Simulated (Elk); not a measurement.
# Cost against accuracy in the optics of TaC, part 2 of 2

Settings are changed, step by step, from a base run on TaC. The cell comes from an older database entry, whose edges can differ from later determinations, mostly by under a per cent.

Elk 11.2.3 (patched build); DFT, LDA, all-electron APW+lo, Dirac cores, scalar-relativistic bands, independent-particle optical response without local fields.

So far. Step 5 (Functional PBE): The Drude plasma energy along the first axis goes from 8.39 to 8.44 eV, at 1.3 times the base run's time with the bands' step included (this step alone took 2.7 s, against 2.5 s). Step 7 (Functional TB-mBJ): The Drude plasma energy along the first axis goes from 8.39 to 8.67 eV, at 4.2 times the base run's time with the bands' step included (this step alone took 2.9 s, against 2.5 s).

The database entry behind the starting cell differs from later determinations by our own check (0.1 to 0.3 % short, probably kX units), so it need not match the best structure at ambient conditions.

### Step 8. Ground state with TB-mBJ and spin-orbit coupling

This step: DFT, mBJ, all-electron APW+lo, Dirac cores, scalar-relativistic bands with second-variational spin-orbit coupling, ground state (Elk 11.2.3 (patched build)).

elk.in

```
tasks
  1
  120

xctype
  100 208 12

metagga
  .true.

nempty
  12

lorbcnd
  .true.

rgkmax
  7.0

spinorb
  .true.

cmagz
  .true.

swidth
  0.0018375

maxscl
  100

epsengy
  1e-05

sppath
  './'

avec
  0.000000000000 4.200861175043 4.200861175043
  4.200861175043 0.000000000000 4.200861175043
  4.200861175043 4.200861175043 0.000000000000

atoms
  2
  'Ta.in'
  1
  0.000000000000 0.000000000000 0.000000000000   0.000 0.000 0.000
  'C.in'
  1
  0.500000000000 0.500000000000 0.500000000000   0.000 0.000 0.000

ngridk
  12 12 12
```

Run with:

```sh
$ OMP_NUM_THREADS=4 elk
```

Numbers of over 12 decimals in the logs are rounded to 6 here.

Log:

```text
ies : 2 (C)
   atom 1                    :  -0.3222278806E-24
 total in muffin-tins        :   0.1064551811E-21
 total moment                :   0.1031155360E-21

Tran-Blaha '09 constant c :    1.215293545

RMS change in Kohn-Sham potential (target) :   0.7090515359     (   1000000.000    )
Absolute change in total energy (target)   :   0.3171207279E-01 (  0.1000000000E-04)

[... 17 loops left out ...]

┌──────────────────┐
│ Loop number : 20 │
└──────────────────┘

Energies :
 Fermi                       :     0.548921
[...]
total in muffin-tins        :    75.94703662
 total calculated charge     :    78.99995891
 total charge                :    79.00000000
 error                       :   0.4108647914E-04

Moments :
 interstitial                :   0.5409285540E-21
 muffin-tins
  species : 1 (Ta)
   atom 1                    :   0.1031158711E-21
  species : 2 (C)
   atom 1                    :   0.7197102295E-23
 total in muffin-tins        :   0.1103129734E-21
 total moment                :   0.6512415274E-21

Tran-Blaha '09 constant c :    1.215594416

┌──────────────────────────────┐
│ Self-consistent loop stopped │
└──────────────────────────────┘

Wrote STATE.OUT
[key lines of the parts left out:]
total energy                :     -15340.940609920
```

Elapsed: 5.3 min, on 4 threads of Arm Neoverse V1, shared host; peak memory 0.5 GiB; 20 min of CPU time.

This step gave:

| Quantity | Value |
| --- | --- |
| DOS at the Fermi level | 0.9884 states/eV/cell |
| total moment | 6.51e-22 μB |

### Step 9. Spin-orbit coupling, TB-mBJ

Spin-orbit coupling splits p, d and f bands, most on heavy atoms, and doubles the states to solve for.

This step: DFT, mBJ, all-electron APW+lo, Dirac cores, scalar-relativistic bands with second-variational spin-orbit coupling, independent-particle optical response without local fields (Elk 11.2.3 (patched build)).

elk.in, as its differences from that of step 8:

```diff
@@ -1,4 +1,9 @@
 tasks
-  1
-  120
+  121
+
+optcomp
+  1 1
+
+intraband
+  .true.
 
@@ -26,9 +31,7 @@
 swidth
-  0.0018375
+  0.0055124
 
-maxscl
-  100
-
-epsengy
-  1e-05
+wplot
+  400 100 0
+  0.0 0.58799
```

Run with:

```sh
$ OMP_NUM_THREADS=4 elk
```

Log:

```text
┌─────────────────────────────────┐
│ Elk code version 11.2.3 started │
└─────────────────────────────────┘

Info(readinput): parameters set by metagga option
 lmaxi : 2
 gmaxvr :    16.00000000
 nrmtscf :    3.000000000
 msmgmt : 4
 epspot :    1000000.000
 epsengy :   0.1000000000E-05
 rminall :   0.1000000000E-04

┌────────────────────┐
│ Current task : 121 │
└────────────────────┘

Warning(chksvso): spin-orbit splittings by the second variation are low [figures from our tests cut]: local-orbitals by j (lorbdm 7 and 8, zora) mend levels alone
Info(checkmt): changed muffin-tin radius of species 1 (Ta) from   2.8000 to   2.5266
Info(checkmt): changed muffin-tin radius of species 2 (C) from   1.8000 to   1.6243

Info(dielectric):
 dielectric tensor written to EPSILON_ij.OUT
 optical conductivity written to SIGMA_ij.OUT
 plasma frequency written to PLASMA_ij.OUT
 for components
  i = 1, j = 1

┌──────────────────┐
│ Elk code stopped │
└──────────────────┘
```

Elapsed: 9.6 s, on 4 threads; peak memory 0.02 GiB; 38 s of CPU time.

Read-outs, printed or worked out from the files:

- Drude plasma energy, first axis: 8.597 eV

TB-mBJ gaps from this build of Elk lie 0.1 to 0.25 eV off published all-electron values in test cases.

The Im ε has structure finer than the step of the table below, so its rows give means over 0.5 eV, whole bins alone (the curve runs from 0.32 to 16.0 eV). Peaks (eV: height): functional TB-mBJ 4.56: 14.6, 5.48: 12.8, 6.80: 9.88, 7.48: 10.0, 9.12: 9.07, 10.44: 6.05; spin-orbit coupling, TB-mBJ 1.52: 15.5, 4.60: 15.4, 5.44: 13.3, 6.92: 10.1, 7.40: 9.47, 10.08: 5.66.

The runs together. Table of Im ε by photon energy; means over each step:

| photon energy (eV) | functional TB-mBJ | spin-orbit coupling, TB-mBJ |
| --- | --- | --- |
| 1.0 | 22.3 | 22.2 |
| 1.5 | 14.4 | 13.9 |
| 2.0 | 8.14 | 8.61 |
| 2.5 | 5.44 | 5.45 |
| 3.0 | 6.71 | 7.08 |
| 3.5 | 6.63 | 6.61 |
| 4.0 | 8.72 | 9.80 |
| 4.5 | 13.8 | 13.6 |
| 5.0 | 11.9 | 11.5 |
| 5.5 | 11.7 | 11.7 |
| 6.0 | 9.41 | 9.57 |
| 6.5 | 8.60 | 8.76 |
| 7.0 | 8.87 | 9.08 |
| 7.5 | 8.88 | 8.70 |
| 8.0 | 7.19 | 7.28 |
| 8.5 | 7.05 | 7.24 |
| 9.0 | 8.19 | 7.87 |
| 9.5 | 5.94 | 5.96 |
| 10.0 | 4.62 | 5.00 |
| 10.5 | 5.35 | 5.24 |
| 11.0 | 4.23 | 4.39 |
| 11.5 | 4.42 | 4.29 |
| 12.0 | 4.46 | 4.31 |
| 12.5 | 4.46 | 4.51 |
| 13.0 | 3.70 | 3.56 |
| 13.5 | 2.61 | 2.69 |
| 14.0 | 2.48 | 2.47 |
| 14.5 | 1.90 | 1.93 |
| 15.0 | 2.17 | 2.14 |
| 15.5 | 1.81 | 1.84 |

Against “functional TB-mBJ”: The Drude plasma energy along the first axis goes from 8.67 to 8.60 eV, at 6.2 times that run's time with the bands' step included (this step alone took 9.6 s, against 2.9 s).

### Step 10. The ladder

Times include the step that made the bands; memory is that of the last step alone.

Times are for 4 threads of Arm Neoverse V1, shared host. The series side by side:

| no. | run | Drude plasma energy, first axis (eV) | time | memory (GiB) |
| --- | --- | --- | --- | --- |
| 1 | independent particles | 8.386 | 13 s | 0.02 |
| 2 | functional PBE | 8.442 | 16 s | 0.02 |
| 3 | functional TB-mBJ | 8.667 | 54 s | 0.03 |
| 4 | spin-orbit coupling, TB-mBJ | 8.597 | 5.5 min | 0.02 |

### Step 11. Results

```
Drude plasma energy, first axis : 8.39 eV
```

What this shows: The Drude plasma energy along the first axis moves most in “functional TB-mBJ” (+3 %). It changes by under 1 % in “spin-orbit coupling, TB-mBJ, against functional TB-mBJ” and “functional PBE”. Along x the bare Drude plasma energy is 8.4 eV; Re ε first rises through zero at 2.52 eV, far lower, because interband transitions screen the carriers. Im ε is 5.6 there, so the loss peak at that energy is weak. Across the runs of step 10 the Drude plasma energy, first axis runs from 8.39 eV (independent particles) to 8.67 eV (functional TB-mBJ), while the wall time spans a factor of 26. The carriers' damping of 0.15 eV is typed, not computed; at 0.8 eV the carriers give 80 % of Im ε along the first axis; the rest comes from the sum over bands, which at low energy also holds close bands and the noise of the mesh. Spin-orbit coupling is left out of the base run although heavy atoms are present. In the base run the sum runs over mesh points 0.20 Å⁻¹ apart with no interpolation, so peaks are partly noise of the mesh, and the Drude plasma energy, a sum over the Fermi surface, isn't converged.

[Machine, clock and banner lines and Python warnings are left out of the logs.]

[Logs are printed without paths, hosts, clocks, repeated set-up lines and the standing remarks that a program may print on its own settings, such as how far it seeks lower states.]

[Hosts, paths, dates, database ids (printed as entryN), source tags and the programs' standing remarks are cut or masked in the printed files.]
